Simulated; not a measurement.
# Charge state +1 of Al_Si in SiO2 (P3_121), part 2 of 2

One charge state (+1) of a substitutional impurity in SiO2 (P3_121), run in a cell of 72 host atoms with 1 Si taken out and 1 Al put in.

Plane-wave PAW DFT, r2SCAN; relaxation and single points of a defect supercell at fixed charge in a uniform background.

So far: Starting point; Geometry, r2SCAN.

## 3. Levels and charges at this geometry

Level of this step: plane-wave PAW DFT, r2SCAN; single point of a charged defect supercell on the structure relaxed with r2SCAN; PAW set soft_1.

The relaxed structure is kept and the sampling changed to a 2×2×2 shifted mesh. This run also reports how far each state near the gap is spread.

The sampling is now a 2×2×2 shifted mesh.

The input, qp1.point/input.yaml:

```yaml
crystal:
  checkpoint: "../qp1.relax_smeared.run"
  host: checkpoint
total_charge: 1
basis:
  ecutwfc: 500
  xc_grid: 2
hamiltonian:
  xc: r2scan
  pseudopotentials: { kind: paw, paw: { folder: soft_1 } }
kpoints:
  mp_grid: { grid: [2, 2, 2], shift: [0.5, 0.5, 0.5] }
scf:
  occupations: { method: fermi_dirac, width: 0.01 }
  max_iter: 60
output:
  forces: true
  eigenvalues: true
  charged_corrections:
    epsilon: [2.49, 2.49, 2.52]
    static_epsilon: [4.64, 4.64, 4.86]
    defect_position: [0.265514, 0.265514, 0.5]
  eigenstates: { localisation: true }
  populations: true
  band_densities: [{ bands: [v1, v1] }, { bands: [c1, c1] }]
  write_density: true
  write_potential: true
  volumetric_format: npy
  elf: true
checkpoint:
  read: "../qp1.relax_smeared.run"
  write: "../qp1.point.run"
  compress: false
  write_wavefunctions: false
  write_every: 100000
```

Started as:

```bash
dft run input.yaml --threads 8 --pin off --max-ram 22609MiB --backend cpu --events-out ev --progress --plain --runs-dir out
```

Numbers of over 12 decimals in the logs are rounded to 6 here.

The log of the run:

```text
[...]
crystal.checkpoint: the structure is that of <dir>, a `relax` run, at its step 7: its result, under r2scan at a charge of 1 e; 72 atoms read, 0 with a starting moment; crystal.structure_sha256 for this input is
[...]
Crystal: 72 atoms, lattice volume = 908.797 Å³
Basis set: ecut = 500 eV, 23025 PW (Γ), exchange–correlation on 144×144×160 points (8 copies of the dense FFT grid, shifted against one another)
Bands: 263, of which v1, the nominal top of the filled ones, is band 191 counted from 1 (190 counted from 0)
Symmetry: 1 space group operations
[...]
k-points: 4 of 8 (time reversal used)
[...]
Stability of the state it starts from, as read at its close in the unpolarized treatment: not read negative (Ritz values of 1 − χ₀K, real part plus size of imaginary part, from 0.98 to 1.2, by its mixing steps under no symmetry)
[...]
SCF iter  17: F=-42622.776386 eV  HF=-42622.776386 eV  |F-HF|=7.27e-8  |Δ(HF+E_count)|=   6.21e-9  Δρ=2.43e-6  dr2=8.12e-8  dr2_τ=9.10e-10  ethr=2.62e-11  ⟨swp⟩=12.2  Hψ=6850  notcnv=0
SCF 1 converged in 17 iterations: F = -42622.776386 eV  dr2 = 8.12e-8
[...]
SCF converged after 17 iterations
Free energy (F): -42622.776386 eV
[...]
Internal energy: -42622.754493 eV  (E = F + TS)
E sigma→0 (E₀):  -42622.765440 eV
Entropy (-TS):   -0.021893 eV (-0.304 meV/atom)
Fermi energy:    1.922452 eV
[...]
--- Forces (eV/Å), atoms counted from 1 ---
  atom   1  Si     0.01386427     0.01078033    -0.03538225
  atom   2  Si    -0.02412510     0.04300067    -0.03396479
  [... 1 atom left out ...]
  atom   4  O      0.03281055    -0.00936066     0.02252253
  [... 4 atoms left out ...]
  atom   9  O      0.00320597    -0.01614544    -0.01847575
  atom  10  Al     0.00914232     0.01087375     0.00741724
  [... 1 atom left out ...]
  atom  12  Si    -0.02302696    -0.03118513     0.03874194
  [... 1 atom left out ...]
  atom  14  O     -0.00927530    -0.00818765     0.01605689
  [... 1 atom left out ...]
  atom  16  O     -0.00729576    -0.01174684    -0.01922515
  [... 13 atoms left out ...]
  atom  30  Si     0.02897992    -0.02156569    -0.00124688
  [... 1 atom left out ...]
  atom  32  O      0.00083834    -0.00686871    -0.01222572
  [... 5 atoms left out ...]
  atom  38  Si     0.03541786     0.02351855     0.04398851
  [... 34 atoms left out ...]
  max |Σ_I F_I| component: 1.52e-3 eV/Å
[...]
F Makov-Payne    = n/a  (the rows are of the electrons' constant alone; dft place-levels tells what screens the charge)
[...]
--- Band table (eV) ---
[...]
[... further k-points left out ...]
--- Löwdin populations: 72 sites ---
  site symbol       q [e]
     0     Si      2.1883
     1     Si      2.1962
  [... 1 atom left out ...]
     3      O      6.7426
  [... 4 atoms left out ...]
     8      O      6.7564
     9     Al      1.5357
  [... 1 atom left out ...]
    11     Si      2.1970
  [... 1 atom left out ...]
    13      O      6.7578
  [... 1 atom left out ...]
    15      O      6.7435
  [... 13 atoms left out ...]
    29     Si      2.1992
  [... 1 atom left out ...]
    31      O      6.7653
  [... 5 atoms left out ...]
    37     Si      2.1988
  [... 34 atoms left out ...]
  spilling = 0.013305 (of n_electrons = 382.000000)
--- Band densities, each state counted as filled ---
  window                                       electrons  max residual (eV)  cut levels
  bands: [v1, v1]                               2.000000             2.1e-9           0
  bands: [c1, c1]                               2.000000             8.9e-9           0
```

Elapsed: 1.7 min, on 8 threads of Arm Neoverse V2, shared host; peak memory 5.5 GiB.

The column dr2 measures how far the density is from self-consistency, as an energy; F and HF (Harris–Foulkes) agree once it is small.

Under r2SCAN at a 2×2×2 shifted mesh the largest force component on this structure is 0.09 eV/Å.

From eigenstates.tsv, first k-point; energies on the run's zero. The participation number counts the atoms that a state is spread over, of 72; bands count from 0.

| spin | band | energy (eV) | occupation | participation | largest share on | share |
| --- | --- | --- | --- | --- | --- | --- |
| both | 186 | 1.784 | 2.00 | 38.7 | O5 | 0.05 |
| both | 187 | 1.815 | 2.00 | 39.2 | O63 | 0.05 |
| both | 188 | 1.837 | 2.00 | 31.0 | O58 | 0.07 |
| both | 189 | 1.885 | 1.95 | 36.2 | O14 | 0.07 |
| both | 190 | 1.902 | 1.78 | 27.7 | O14 | 0.09 |
| both | 191 | 1.936 | 0.41 | 17.2 | O4 | 0.12 |
| both | 192 | 9.435 | 0.00 | 67.4 | O61 | 0.02 |
| both | 193 | 10.151 | 0.00 | 53.3 | O41 | 0.03 |
| both | 194 | 10.170 | 0.00 | 53.0 | O5 | 0.03 |
| both | 195 | 10.346 | 0.00 | 67.2 | O67 | 0.02 |
| both | 196 | 10.870 | 0.00 | 63.4 | O69 | 0.03 |

Valence electrons by atom (Löwdin), nearest atoms first, with the excess over far atoms of the same element, which can also hold differences between inequivalent host sites (the log counts sites from 0):

| atom | distance from the centre (Å) | electrons | excess |
| --- | --- | --- | --- |
| Al10 | 0.06 | 1.536 | - |
| O4 | 1.69 | 6.743 | -0.034 |
| O16 | 1.71 | 6.744 | -0.033 |
| O9 | 1.76 | 6.756 | -0.020 |
| O14 | 1.77 | 6.758 | -0.019 |
| Si2 | 3.09 | 2.196 | 0.006 |
| Si12 | 3.10 | 2.197 | 0.007 |
| Si38 | 3.14 | 2.199 | 0.009 |

Valence density in the ac plane at fractional y = 0.266, through the centre, with atoms of Si and O and Al within 0.45 Å of it. It is the smooth field of the valence electrons, not physical close to the nuclei.

Ten steps, logarithmic in the rise over the least value, from '_' (0.0 e/Å³) to '@' (5.2 e/Å³), each cell a mean:
```
==::::--++++==----**%%@@@@##==::::--++++==----**%%@@@@##
++--==**####**====++%%@@@@##++--==**####**====**%%@@@@%%
====++##%%%%**==--==**####**====++##%%%%**==--==**####**
----++**##**++--....--======----++******==::....--======
========----::..____..::----========----::..____..::----
++++==::....__________..--==++++==--....__________..--==
++++==::..____________..--==++++==::..____________..::==
----::..____........____::--====--..____........____..::
......____..::--::::..____..::::....__..::----::..____..
________..::------::..______________..::--====--....____
________..::::::::::::::::..________::------------::::..
::..__..::::......--==++++==--..__..::----::::==++**++==
==::::--====--..::==**%%@@##++::::--==++==----++##@@@@##
++--==++****++----==##@@@@%%**==--++**##**====++%%@@@@%%
====++##%%##**==::--++######++==++**####**==--==**####**
----++**##**++::....::==++==----==++****++--....--==++==
==========--::..____..::----========----::..____..::----
++++==--....__________..::==++++==--::..__________..--==
++++==::..____________..::==++++==--..____________..::==
====--..____........____..--====--::..__......______..--
::....____..::----::..____..::::........::::::....____..
________..::--====--....____________..::--==--::....____
________::----==------::::..________::------------::::..
::..__..::----::::==++**++==::..__..::----::::==++**++==
```
Columns run along a (9.8 Å), rows up along c (10.8 Å). Atoms in or near the plane, at fractional coordinates: Si at (0.27, 0.00), Si at (0.00, 0.33), O at (0.45, 0.44), Al at (0.27, 0.50), Si at (0.00, 0.83), O at (0.43, 0.94), Si at (0.77, 0.00), Si at (0.51, 0.33), O at (0.93, 0.44), Si at (0.77, 0.50), Si at (0.50, 0.83), O at (0.93, 0.94).

Electrostatic potential energy in the ac plane at fractional y = 0.266, through the centre, with atoms of Si and O and Al within 0.45 Å of it. With pseudopotentials it is smooth inside the atoms' cores, unlike the true potential.

Ten even steps from '_' (-32 eV) to '@' (10 eV), each cell a mean:
```
@@@@@@@@%%==..::..::::__..++@@@@@@@@%%==..::..::::____++
####%%##==--==--==**::____--####%%##======--==**::____--
..::++++..::**%%%%%%##==--::..::++++..::**%%%%%%##==--::
::....****##@@@@@@@@@@%%==__::__::****##@@@@@@@@@@%%==__
..__::##@@@@@@@@@@@@@@%%++....__--##@@@@@@@@@@@@@@%%++..
====**%%@@@@@@@@@@@@@@%%##++====##%%@@@@@@@@@@@@@@%%##++
%%%%%%@@@@@@@@@@@@@@@@@@@@%%##%%%%@@@@@@@@@@@@@@@@@@@@%%
@@@@@@@@@@@@@@@@@@@@@@@@@@@@@@@@@@@@@@@@@@@@@@@@@@@@@@@@
@@@@@@@@@@@@@@@@@@@@@@@@@@@@@@@@@@@@@@@@@@@@@@@@@@@@@@@@
@@@@@@@@@@%%######%%@@@@@@@@@@@@@@@@@@%%######%%@@@@@@@@
@@@@@@@@%%**++**++++##@@@@@@@@@@@@@@%%**::....==##@@@@@@
@@@@@@@@%%++##@@@@++**##%%@@@@@@@@@@%%--__==--__**##%%@@
@@@@@@@@%%****%%##++++::..==%%@@@@@@%%==..::....--__..++
##%%%%%%******++++**++____..**##%%%%**++==----**::____--
..::++++::--##%%%%@@%%++--::::::==**----**%%%%%%##==--::
::__::**++**@@@@@@@@@@%%++........****##@@@@@@@@@@##==__
..__--##@@@@@@@@@@@@@@%%**....__::**%%@@@@@@@@@@@@%%==__
--==##%%@@@@@@@@@@@@@@@@%%**====**%%@@@@@@@@@@@@@@%%##++
%%%%%%@@@@@@@@@@@@@@@@@@@@%%%%##%%@@@@@@@@@@@@@@@@@@@@%%
@@@@@@@@@@@@@@@@@@@@@@@@@@@@@@@@@@@@@@@@@@@@@@@@@@@@@@@@
@@@@@@@@@@@@@@@@@@@@@@@@@@@@@@@@@@@@@@@@@@@@@@@@@@@@@@@@
@@@@@@@@@@%%##**##%%@@@@@@@@@@@@@@@@@@%%######%%@@@@@@@@
@@@@@@@@%%**::....==##@@@@@@@@@@@@@@%%**::....==##@@@@@@
@@@@@@@@##--..++--..**##%%@@@@@@@@@@##--..++::..**##%%@@
```
Columns run along a (9.8 Å; values clipped at the 3rd and 97th percentile), rows up along c (10.8 Å). Atoms in or near the plane, at fractional coordinates: Si at (0.27, 0.00), Si at (0.00, 0.33), O at (0.45, 0.44), Al at (0.27, 0.50), Si at (0.00, 0.83), O at (0.43, 0.94), Si at (0.77, 0.00), Si at (0.51, 0.33), O at (0.93, 0.44), Si at (0.77, 0.50), Si at (0.50, 0.83), O at (0.93, 0.94).

ELF in the ac plane at fractional y = 0.266, through the centre, with atoms of Si and O and Al within 0.45 Å of it. It is the smooth field of the valence electrons, not physical close to the nuclei.

Ten even steps from '_' (0.01) to '@' (0.83), each cell a mean:
```
**....++####++::::%%@@%%@@@@**....==####==::::%%@@%%%%@@
**::++%%@@@@@@==::%%@@##%%@@**::++%%@@@@@@==::%%@@####@@
==::##@@@@@@@@++..==%%@@@@@@==::##@@@@@@@@++..++%%@@@@@@
::..++%%@@@@%%==__..==****--::..++%%@@@@%%==__..==****--
----::--==++==..______....::----::--==++==..______....::
####++::________________::++%%%%**::________________::++
%%%%**--________________--**%%%%##--________________::**
****==..____..::--..____::**####**::______..::..____..==
----..______::====--______::====::______..------..____..
____________::--==--..________________..::--==--..______
________________..__..::--::..______......::::..::::--::
==______..________..**%%%%%%++..____......::::--##%%%%%%
**....==****::____**@@@@%%@@##::..--++**==::::%%@@%%%%@@
**::==%%@@@@%%--..##@@%%##@@%%----##%%@@@@++::%%@@####@@
==::##@@@@@@@@++..--##@@@@@@**::++@@@@@@@@++..==%%@@@@@@
....++%%@@@@%%==__..--****==::..==%%@@@@%%==__..==****--
----::==++**++::______......----::--==++==::______......
%%%%++::________________..==##%%**--________________::++
%%%%##--________________::++%%%%##==..______________::**
####++::______::::..____..++####**--______....______::++
==--::______..--==--..____..====::______..::--::______::
__________..::====--..________________..::----::..______
________......::::::::::--::________......::::..::----::
==____..::....--::--##%%%%%%==____..::....--::==##%%@@%%
```
Columns run along a (9.8 Å), rows up along c (10.8 Å). Atoms in or near the plane, at fractional coordinates: Si at (0.27, 0.00), Si at (0.00, 0.33), O at (0.45, 0.44), Al at (0.27, 0.50), Si at (0.00, 0.83), O at (0.43, 0.94), Si at (0.77, 0.00), Si at (0.51, 0.33), O at (0.93, 0.44), Si at (0.77, 0.50), Si at (0.50, 0.83), O at (0.93, 0.94).

From the caveats of place-levels on the r2SCAN run of this state at a 2×2×2 shifted mesh, each cut to its opening words:

- charge +1: it parts from the run at its places by a charge that spreads by about 5.2 Å along one vector (1.9 Å or more is wide), by its potential at epsilon [2.49, 2.49, [...]
- charge +1: its alignment with the host at atomic sites is doubtful: the mean over the far sites moves by +0.0758 eV from their farther parts to their nearer, more than [...]
- charge +1: its displacements don't fall off away from the defect: farther atoms stand 0.045 Å off the host's places

## 4. Summary of results

| Item | Value |
| --- | --- |
| charge | +1 |
| total moment | none, the run has no spin polarisation |
| energy over the lowest state of this charge, uncorrected | 0.19 eV |
| energy gained in the first finished relaxation of this state as set up | 4.06 eV, from the randomly displaced start |
| largest displacement from the ideal sites | 0.16 Å |
| neighbours of Al10 | O 1.73, O 1.73, O 1.73, O 1.73, Si 3.12, Si 3.12, Si 3.12, Si 3.13 Å |
| move of Al10 off its site | 0.06 Å |
| states at the filling edge | filled in part |

At charge +1 the cell relaxes by 4.06 eV from its start (a figure that depends in part on that start) in its first finished relaxation; after the last one (r2SCAN) atoms stand up to 0.16 Å from the ideal sites. place-levels (r2SCAN) holds charge +1 at 2 μB (lowest) and 0 μB (0.13 eV over the lowest), and puts (+1/0) at 0.00 eV (with band filling) above the valence top, with a gap of 6.60 eV. Another run of this charge, with another spin or start, lies 0.19 eV lower under r2SCAN at a 2×2×2 shifted mesh, a margin that sampling or further relaxation can turn. The energy fell by 4.061 eV from the randomly displaced start; against the sites as typed, O14 ends farthest off, by 0.16 Å, once the mean shift is taken out. Under r2SCAN at a 2×2×2 shifted mesh, some levels at the filling edge are filled in part, under a smearing of 0.01 eV. Fixed occupations did not converge here, and a width of 0.01 eV did. Keep in mind: r2SCAN makes the gap too small and tends to spread out bound carriers.

[Logs are printed without paths, hosts, clocks, repeated set-up lines and the standing remarks that a program may print on its own settings, such as how far it seeks lower states.]

[Hosts, paths, dates, database ids (printed as entryN), source tags and the programs' standing remarks are cut or masked in the printed files.]

[A defect's name tells the site on which it was built; relaxed atoms can leave that site.]

[For some hosts the program warned that the k-mesh of the response run may be too coarse for force constants and the static dielectric constant; such warnings are not shown here.]
